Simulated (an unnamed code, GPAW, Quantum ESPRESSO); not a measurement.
# The (001) face of ZrSnTe (12-atom slab): surface electronic structure, part 5 of 10

How far below the vacuum do the levels of the (001) face of ZrSnTe (12-atom slab) lie, and where along the normal do they sit?

What experiments report for this system:
- Band energy, binding energy of the turning point of the alpha2 band along Gamma-X, below Fermi level: 80 meV (ARPES; flux-grown single crystal cleaved in situ, Zr and Te terminated (001) surface; surface-derived band, mainly from the top unit cell; compare with a slab calculation, not bulk). “Emergence of topological bands on the surface of ZrSnTe crystal”, 2016, arxiv:1601.07294.

unnamed code, Quantum ESPRESSO 7.5 and GPAW 26.7.0; DFT, LDA, plane-wave PAW, default files, scalar-relativistic (the session's first sound run).

So far, work function, upper face (eV): step 3 (relaxation, LDA) 4.79; step 4 (bands by layer, LDA) 4.80; step 5 (with spin–orbit coupling, LDA spin-orbit) 4.78.

### Step 7. Quantum ESPRESSO: self-consistent run

This step: DFT, LDA, plane waves, ultrasoft GBRV pseudopotentials, scalar-relativistic (Quantum ESPRESSO 7.5).

System of this step: ZrSnTe. The cell holds 12 atoms: 4 Te, 4 Zr and 4 Sn. Its edges and angles: a = 4.097 Å, b = 4.097 Å, c = 31.473 Å, α = 90.0°, β = 90.0°, γ = 90.0°. It derives from ZrSnTe. How the cell was made: stoichiometric; both faces alike. Regions: L1, 1 atom (1 Te); L2, 1 atom (1 Zr); L3, 2 atoms (2 Sn); mid, 2 atoms (2 Te); rest, 6 atoms (3 Zr, 2 Sn and 1 Te). Vacuum lies along c.

The main run's cell is run in Quantum ESPRESSO, with other potentials, to see which digits hang on the program.

Input file scf.in:

```
&control
  calculation = 'scf'
  prefix = 'pes'
  outdir = './tmp'
  pseudo_dir = './pp'
  tprnfor = .true.
/
&system
  ibrav = 0
  nat = 12
  ntyp = 3
  ecutwfc = 40.0
  ecutrho = 200.0
  occupations = 'smearing'
  nbnd = 81
  smearing = 'fd'
  degauss = 0.00367
/
&electrons
  conv_thr = 7.2e-08
  mixing_beta = 0.3
  electron_maxstep = 120
  mixing_mode = 'local-TF'
/
ATOMIC_SPECIES
Te 127.6000 te_lda_v1.uspp.F.UPF
Zr 91.2240 zr_lda_v1.uspp.F.UPF
Sn 118.7100 sn_lda_v1.4.uspp.F.UPF
CELL_PARAMETERS angstrom
 4.097079260 0.000000000 0.000000000
 0.000000000 4.097079260 0.000000000
 0.000000000 0.000000000 31.473378870
ATOMIC_POSITIONS crystal
Te 1.000000000 0.500000000 0.742364237
Zr 0.500000000 1.000000000 0.708712667
Sn 0.500000000 0.500000000 0.637697396
Sn 1.000000000 1.000000000 0.637697396
Zr 1.000000000 0.500000000 0.566001049
Te 0.500000000 1.000000000 0.533334430
Te 1.000000000 0.500000000 0.466665570
Zr 0.500000000 1.000000000 0.433998951
Sn 0.500000000 0.500000000 0.362302604
Sn 1.000000000 1.000000000 0.362302604
Zr 1.000000000 0.500000000 0.291287333
Te 0.500000000 1.000000000 0.257635763
K_POINTS automatic
10 10 1 0 0 0
```

Launch:

```console
> OMP_NUM_THREADS=1 mpirun -n 4 pw.x -nk 4 -in scf.in > scf.out
```

The log of the run:

```text
Program PWSCF v.7.5 starts

     This program is part of the open-source Quantum ESPRESSO suite
     for quantum simulation of materials; please cite
         "P. Giannozzi et al., J. Phys.:Condens. Matter 21 395502 (2009);
         "P. Giannozzi et al., J. Phys.:Condens. Matter 29 465901 (2017);
         "P. Giannozzi et al., J. Chem. Phys. 152 154105 (2020);
          URL
     in publications or presentations arising from this work. More details at

     Parallel version (MPI & OpenMP), running on       4 processor cores
     Number of MPI processes:                 4
     Threads/MPI process:                     1

     MPI processes distributed on     1 nodes
     79850 MiB available memory on the printing compute node when the environment starts

     Current dimensions of program PWSCF are:
     Max number of different atomic species (ntypx) = 10
     Max number of k-points (npk) =  40000
     Max angular momentum in pseudopotentials (lmaxx) =  4
     Message from routine setup:
     using ibrav=0 with symmetry is DISCOURAGED, use correct ibrav instead

     K-points division:     npool     =       4
     Subspace diagonalization in iterative solution of the eigenvalue problem:
     a serial algorithm will be used

     G-vector sticks info
     --------------------
     sticks:   dense  smooth     PW     G-vecs:    dense   smooth      PW
     Sum         949     761    225               170367   121863   19731

     Using Slab Decomposition

     bravais-lattice index     =            0
     lattice parameter (alat)  =       7.7424  a.u.
     unit-cell volume          =    3565.2394 (a.u.)^3
     number of atoms/cell      =           12
     number of atomic types    =            3
     number of electrons       =       128.00
     number of Kohn-Sham states=           81
     kinetic-energy cutoff     =      40.0000  Ry
     charge density cutoff     =     200.0000  Ry
     scf convergence threshold =      7.2E-08
     mixing beta               =       0.3000
     number of iterations used =            8  local-TF  mixing
     Exchange-correlation=  SLA  PZ   NOGX NOGC
                           (   1   1   0   0   0   0   0)

     celldm(1)=   7.742358  celldm(2)=   0.000000  celldm(3)=   0.000000
     celldm(4)=   0.000000  celldm(5)=   0.000000  celldm(6)=   0.000000

     crystal axes: (cart. coord. in units of alat)
               a(1) = (   1.000000   0.000000   0.000000 )
               a(2) = (   0.000000   1.000000   0.000000 )
               a(3) = (   0.000000   0.000000   7.681906 )

     reciprocal axes: (cart. coord. in units 2 pi/alat)
               b(1) = (  1.000000  0.000000  0.000000 )
               b(2) = (  0.000000  1.000000  0.000000 )
               b(3) = (  0.000000  0.000000  0.130176 )

     PseudoPot. # 1 for Te read from file:
     ./pp/te_lda_v1.uspp.F.UPF
     Pseudo is Ultrasoft + core correction, Zval =  6.0
     Generated by new atomic code, or converted to UPF format
     Using radial grid of  891 points,  5 beta functions with:
                l(1) =   0
                l(2) =   0
                l(3) =   1
                l(4) =   1
                l(5) =   2
     Q(r) pseudized with  6 coefficients,  rinner =    1.800   1.800   1.800
                                                       1.800   1.800

     PseudoPot. # 2 for Zr read from file:
     ./pp/zr_lda_v1.uspp.F.UPF
     Pseudo is Ultrasoft + core correction, Zval = 12.0
     Generated by new atomic code, or converted to UPF format
     Using radial grid of  887 points,  6 beta functions with:
                l(1) =   0
                l(2) =   0
                l(3) =   1
                l(4) =   1
                l(5) =   2
                l(6) =   2
     Q(r) pseudized with  6 coefficients,  rinner =    1.200   1.200   1.200
                                                       1.200   1.200

     PseudoPot. # 3 for Sn read from file:
     ./pp/sn_lda_v1.4.uspp.F.UPF
     Pseudo is Ultrasoft + core correction, Zval = 14.0
     Generated by new atomic code, or converted to UPF format
     Using radial grid of  891 points,  6 beta functions with:
                l(1) =   0
                l(2) =   0
                l(3) =   1
                l(4) =   1
                l(5) =   2
                l(6) =   2
     Q(r) pseudized with  8 coefficients,  rinner =    1.350   1.350   1.350
                                                       1.350   1.350

     atomic species   valence    mass     pseudopotential
     Te                6.00   127.60000     Te( 1.00)
     Zr               12.00    91.22400     Zr( 1.00)
     Sn               14.00   118.71000     Sn( 1.00)

     16 Sym. Ops., with inversion, found ( 8 have fractional translation)

   Cartesian axes

     site n.     atom                  positions (alat units)
         1        Te     tau(   1) = (   1.0000000   0.5000000   5.7027725  )
         2        Zr     tau(   2) = (   0.5000000   1.0000000   5.4442643  )
         3        Sn     tau(   3) = (   0.5000000   0.5000000   4.8987316  )
         4        Sn     tau(   4) = (   1.0000000   1.0000000   4.8987316  )
         5        Zr     tau(   5) = (   1.0000000   0.5000000   4.3479670  )
         6        Te     tau(   6) = (   0.5000000   1.0000000   4.0970251  )
         7        Te     tau(   7) = (   1.0000000   0.5000000   3.5848812  )
         8        Zr     tau(   8) = (   0.5000000   1.0000000   3.3339393  )
         9        Sn     tau(   9) = (   0.5000000   0.5000000   2.7831746  )
        10        Sn     tau(  10) = (   1.0000000   1.0000000   2.7831746  )
        11        Zr     tau(  11) = (   1.0000000   0.5000000   2.2376420  )
        12        Te     tau(  12) = (   0.5000000   1.0000000   1.9791338  )

     number of k points=    21  Fermi-Dirac smearing, width (Ry)=  0.0037
                       cart. coord. in units 2pi/alat
        k(    1) = (   0.0000000   0.0000000   0.0000000), wk =   0.0200000
        k(    2) = (   0.0000000   0.1000000   0.0000000), wk =   0.0800000
        k(    3) = (   0.0000000   0.2000000   0.0000000), wk =   0.0800000
        k(    4) = (   0.0000000   0.3000000   0.0000000), wk =   0.0800000
        k(    5) = (   0.0000000   0.4000000   0.0000000), wk =   0.0800000
        k(    6) = (   0.0000000  -0.5000000   0.0000000), wk =   0.0400000
        k(    7) = (   0.1000000   0.1000000   0.0000000), wk =   0.0800000
        k(    8) = (   0.1000000   0.2000000   0.0000000), wk =   0.1600000
        k(    9) = (   0.1000000   0.3000000   0.0000000), wk =   0.1600000
[...]

     total energy              =   -1139.50063132 Ry
     estimated scf accuracy    <       0.00099206 Ry

     iteration # 15     ecut=    40.00 Ry     beta= 0.30
     Davidson diagonalization with overlap
     ethr =  3.68E-07,  avg # of iterations =  3.3

     negative rho (up, down):  2.489E-01 0.000E+00

     total energy              =   -1139.50071983 Ry
     estimated scf accuracy    <       0.00004999 Ry

     iteration # 16     ecut=    40.00 Ry     beta= 0.30
     Davidson diagonalization with overlap
     ethr =  3.91E-08,  avg # of iterations =  5.0

     negative rho (up, down):  2.489E-01 0.000E+00

     total energy              =   -1139.50073100 Ry
     estimated scf accuracy    <       0.00000397 Ry

     iteration # 17     ecut=    40.00 Ry     beta= 0.30
     Davidson diagonalization with overlap
     ethr =  3.10E-09,  avg # of iterations =  4.8

     negative rho (up, down):  2.489E-01 0.000E+00

     total energy              =   -1139.50073304 Ry
     estimated scf accuracy    <       0.00000168 Ry

     iteration # 18     ecut=    40.00 Ry     beta= 0.30
     Davidson diagonalization with overlap
     ethr =  1.31E-09,  avg # of iterations =  2.0

     negative rho (up, down):  2.489E-01 0.000E+00

     total energy              =   -1139.50073311 Ry
     estimated scf accuracy    <       0.00000060 Ry

     iteration # 19     ecut=    40.00 Ry     beta= 0.30
     Davidson diagonalization with overlap
     ethr =  4.67E-10,  avg # of iterations =  2.1

     negative rho (up, down):  2.488E-01 0.000E+00

     End of self-consistent calculation

          k = 0.0000 0.0000 0.0000 ( 15183 PWs)   bands (ev):

   -45.2204 -45.2204 -45.1644 -45.1642 -23.2857 -23.2857 -23.2653 -23.2653
   -23.2653 -23.2653 -23.2498 -23.2498 -23.2485 -23.2485 -23.2007 -23.1908
   -17.2834 -17.2834 -17.0627 -17.0627 -16.9128 -16.9128 -16.8467 -16.8467
   -16.8467 -16.8467 -16.6609 -16.6609 -16.6609 -16.6609 -16.6469 -16.6469
   -16.5869 -16.5869 -16.4448 -16.4448  -8.5367  -7.3972  -7.3108  -7.0408
    -6.0619  -5.9156  -0.6984  -0.0131   0.8521   0.9461   0.9687   1.2742
     1.2742   1.7722   1.8497   1.8497   1.8790   1.8790   2.5016   2.6048
     2.7094   2.7698   2.7698   2.7718   2.7718   3.3570   3.3570   3.6587
     4.7570   4.7903   5.0119   5.0622   5.1598   5.2175   5.2176   5.4354
     5.4354   5.5683   5.5683   6.1563   6.2987   6.7797   7.4929   7.4930
     7.7269

          k = 0.0000 0.1000 0.0000 ( 15205 PWs)   bands (ev):

   -45.2202 -45.2202 -45.1642 -45.1640 -23.2853 -23.2853 -23.2702 -23.2702
   -23.2648 -23.2648 -23.2549 -23.2537 -23.2492 -23.2480 -23.1999 -23.1906
   -17.2651 -17.2651 -17.0512 -17.0512 -16.9036 -16.9036 -16.8426 -16.8426
   -16.8422 -16.8422 -16.6661 -16.6661 -16.6655 -16.6655 -16.6555 -16.6555
   -16.5936 -16.5936 -16.4679 -16.4679  -8.4679  -7.3314  -7.2500  -7.0051
    -5.9963  -5.8709  -0.6392  -0.1491   0.1668   0.1888   0.8731   0.9906
[...]
7.4636

          k = 0.0000 0.2000 0.0000 ( 15199 PWs)   bands (ev):

[...]
7.6083

          k = 0.0000 0.3000 0.0000 ( 15248 PWs)   bands (ev):

[...]
7.3955

          k = 0.0000 0.4000 0.0000 ( 15258 PWs)   bands (ev):

[...]
7.3003

          k = 0.0000-0.5000 0.0000 ( 15300 PWs)   bands (ev):

[...]
7.6288

          k = 0.1000 0.1000 0.0000 ( 15201 PWs)   bands (ev):

[...]
7.6827

          k = 0.1000 0.2000 0.0000 ( 15204 PWs)   bands (ev):

[...]
7.8937

          k = 0.1000 0.3000 0.0000 ( 15228 PWs)   bands (ev):

[...]
7.7568

          k = 0.1000 0.4000 0.0000 ( 15266 PWs)   bands (ev):

[...]
7.5185

          k = 0.1000-0.5000 0.0000 ( 15290 PWs)   bands (ev):

[...]
7.7574

          k = 0.2000 0.2000 0.0000 ( 15177 PWs)   bands (ev):

[...]
7.4994

          k = 0.2000 0.3000 0.0000 ( 15203 PWs)   bands (ev):

[...]
7.3054

          k = 0.2000 0.4000 0.0000 ( 15259 PWs)   bands (ev):

[...]
7.6957

          k = 0.2000-0.5000 0.0000 ( 15268 PWs)   bands (ev):

[...]
8.1535

          k = 0.3000 0.3000 0.0000 ( 15223 PWs)   bands (ev):

[...]
7.3829

          k = 0.3000 0.4000 0.0000 ( 15249 PWs)   bands (ev):

[...]
7.8160

          k = 0.3000-0.5000 0.0000 ( 15240 PWs)   bands (ev):

[...]
7.8434

          k = 0.4000 0.4000 0.0000 ( 15223 PWs)   bands (ev):

[...]
7.4659

          k = 0.4000-0.5000 0.0000 ( 15210 PWs)   bands (ev):

[...]
7.4202

          k =-0.5000-0.5000 0.0000 ( 15168 PWs)   bands (ev):

[...]
-17.0623 -17.0623 -17.0623 -17.0623 -16.8722 -16.8722 -16.8695 -16.8695
   -16.8198 -16.8198 -16.8198 -16.8198 -16.6448 -16.6448 -16.6428 -16.6428
   -16.5654 -16.5654 -16.5654 -16.5654  -7.0156  -7.0156  -6.4043  -6.4043
    -2.7057  -2.7057  -2.7050  -2.7050  -0.9159  -0.9159  -0.8108  -0.8108
    -0.6026  -0.6026   0.6943   0.6943   0.6955   0.6955   1.2911   1.2911
     1.4618   1.4618   2.4500   2.4500   2.4943   2.4943   2.5500   2.5500
     5.5824   5.5824   6.1742   6.1742   6.1958   6.1958   6.2357   6.2357
     6.3523   6.3523   6.6124   6.6124   7.1408   7.1408   7.2404   7.2409
     7.3628

     the Fermi energy is     4.4173 ev

!    total energy              =   -1139.50073313 Ry
     estimated scf accuracy    <       0.00000007 Ry
     smearing contrib. (-TS)   =      -0.00237603 Ry
     internal energy E=F+TS    =   -1139.49835710 Ry

     The total energy is F=E-TS. E is the sum of the following terms:
     one-electron contribution =   -8068.62631204 Ry
     hartree contribution      =    4071.83082559 Ry
     xc contribution           =    -298.53409454 Ry
     ewald contribution        =    3155.83122389 Ry

     convergence has been achieved in  19 iterations

     negative rho (up, down):  2.488E-01 0.000E+00

     Forces acting on atoms (cartesian axes, Ry/au):

     atom    1 type  1   force =     0.00000000    0.00000000    0.00156647
     atom    2 type  2   force =     0.00000000    0.00000000   -0.00148676
     atom    3 type  3   force =     0.00000000    0.00000000   -0.00065372
     atom    4 type  3   force =     0.00000000    0.00000000   -0.00065372
     atom    5 type  2   force =     0.00000000    0.00000000   -0.01556942
     atom    6 type  1   force =     0.00000000    0.00000000   -0.00511887
     atom    7 type  1   force =     0.00000000    0.00000000    0.00511887
     atom    8 type  2   force =     0.00000000    0.00000000    0.01556942
     atom    9 type  3   force =     0.00000000    0.00000000    0.00065372
     atom   10 type  3   force =     0.00000000    0.00000000    0.00065372
     atom   11 type  2   force =     0.00000000    0.00000000    0.00148676
     atom   12 type  1   force =     0.00000000    0.00000000   -0.00156647

     Total force =     0.023415     Total SCF correction =     0.000677

     XML data file, charge density, pseudopotentials, collected wavefunctions

     Called by init_run:

     Called by electrons:

     Called by c_bands:

     Called by *egterg:

     Called by h_psi:

     General routines

     Parallel routines

=------------------------------------------------------------------------------=
   JOB DONE.
=------------------------------------------------------------------------------=
```

Numbers from this step:

```yaml
free_energy: -15503.6973 eV
fermi_energy: 4.417 eV
```

### Step 8. Quantum ESPRESSO: planar potential

pp.x writes the bare plus Hartree potential and average.x takes its planar mean, whose flat part in the vacuum is the vacuum level.

Input file pp.in:

```
&inputpp
  prefix = 'pes'
  outdir = './tmp'
  filplot = 'v.dat'
  plot_num = 11
/
```

Input file average.in:

```
1
v.dat
1.0
400
3
3.779
```

Launch:

```console
> OMP_NUM_THREADS=1 pp.x -in pp.in > pp.out
> OMP_NUM_THREADS=1 average.x < average.in > average.out
```

The log of the run:

```text
[banner, memory and clock lines left out]
Program POST-PROC v.7.5 starts

          URL

     ./tmp/pes.save/

     IMPORTANT: XC functional enforced from input :
     Exchange-correlation= PZ
                           (   1   1   0   0   0   0   0)
     Any further DFT definition will be discarded
     Please, verify this is what you really want

     G-vector sticks info

     negative rho (up, down):  2.488E-01 0.000E+00

     Calling punch_plot, plot_num =  11
     Writing data to file  v.dat
     Message from routine chdens:
     namelist plot not found or invalid, exiting
```

Numbers from this step:

- work function, upper face: 4.819 eV
- work function, lower face: 4.819 eV

The planar mean, electrostatic potential oscillates, so the rows of the table below give means over windows of 2 Å about each position, cut where the curve ends. Its maxima inside the range that stand out by 2 % of the span (Å: eV): 8.0: 12.9, 10.2: -0.757, 12.6: -0.750, 14.8: 12.6, 16.7: 12.6, 18.9: -0.750, 21.3: -0.757, 23.4: 12.9. Its minima: 7.2: 1.81, 9.1: -14.9, 11.4: -18.8, 13.7: -15.2, 15.7: -0.0959, 17.8: -15.2, 20.1: -18.8, 22.3: -14.9, 24.3: 1.81.

From the Fermi level. The planar mean, electrostatic potential by z; means over each step:

| z (Å) | planar mean, electrostatic potential (eV) |
| --- | --- |
| 0 | 4.82 |
| 2 | 4.82 |
| 4 | 4.82 |
| 6 | 4.41 |
| 8 | 4.09 |
| 10 | -6.92 |
| 12 | -9.39 |
| 14 | -2.36 |
| 16 | 5.90 |
| 18 | -5.81 |
| 20 | -11.0 |
| 22 | -6.33 |
| 24 | 6.49 |
| 26 | 4.72 |
| 28 | 4.82 |
| 30 | 4.82 |

(Continued in part 6 of 10.)

[Logs are printed without paths, hosts, clocks, repeated set-up lines and the standing remarks that a program may print on its own settings, such as how far it seeks lower states.]

[Hosts, paths, dates, database ids (printed as entryN), source tags and the programs' standing remarks are cut or masked in the printed files.]

[Maps of the electrostatic potential energy from the unnamed code leave out the sawtooth potential of an applied field or a dipole correction, so their vacuum need not be flat; work functions include it.]
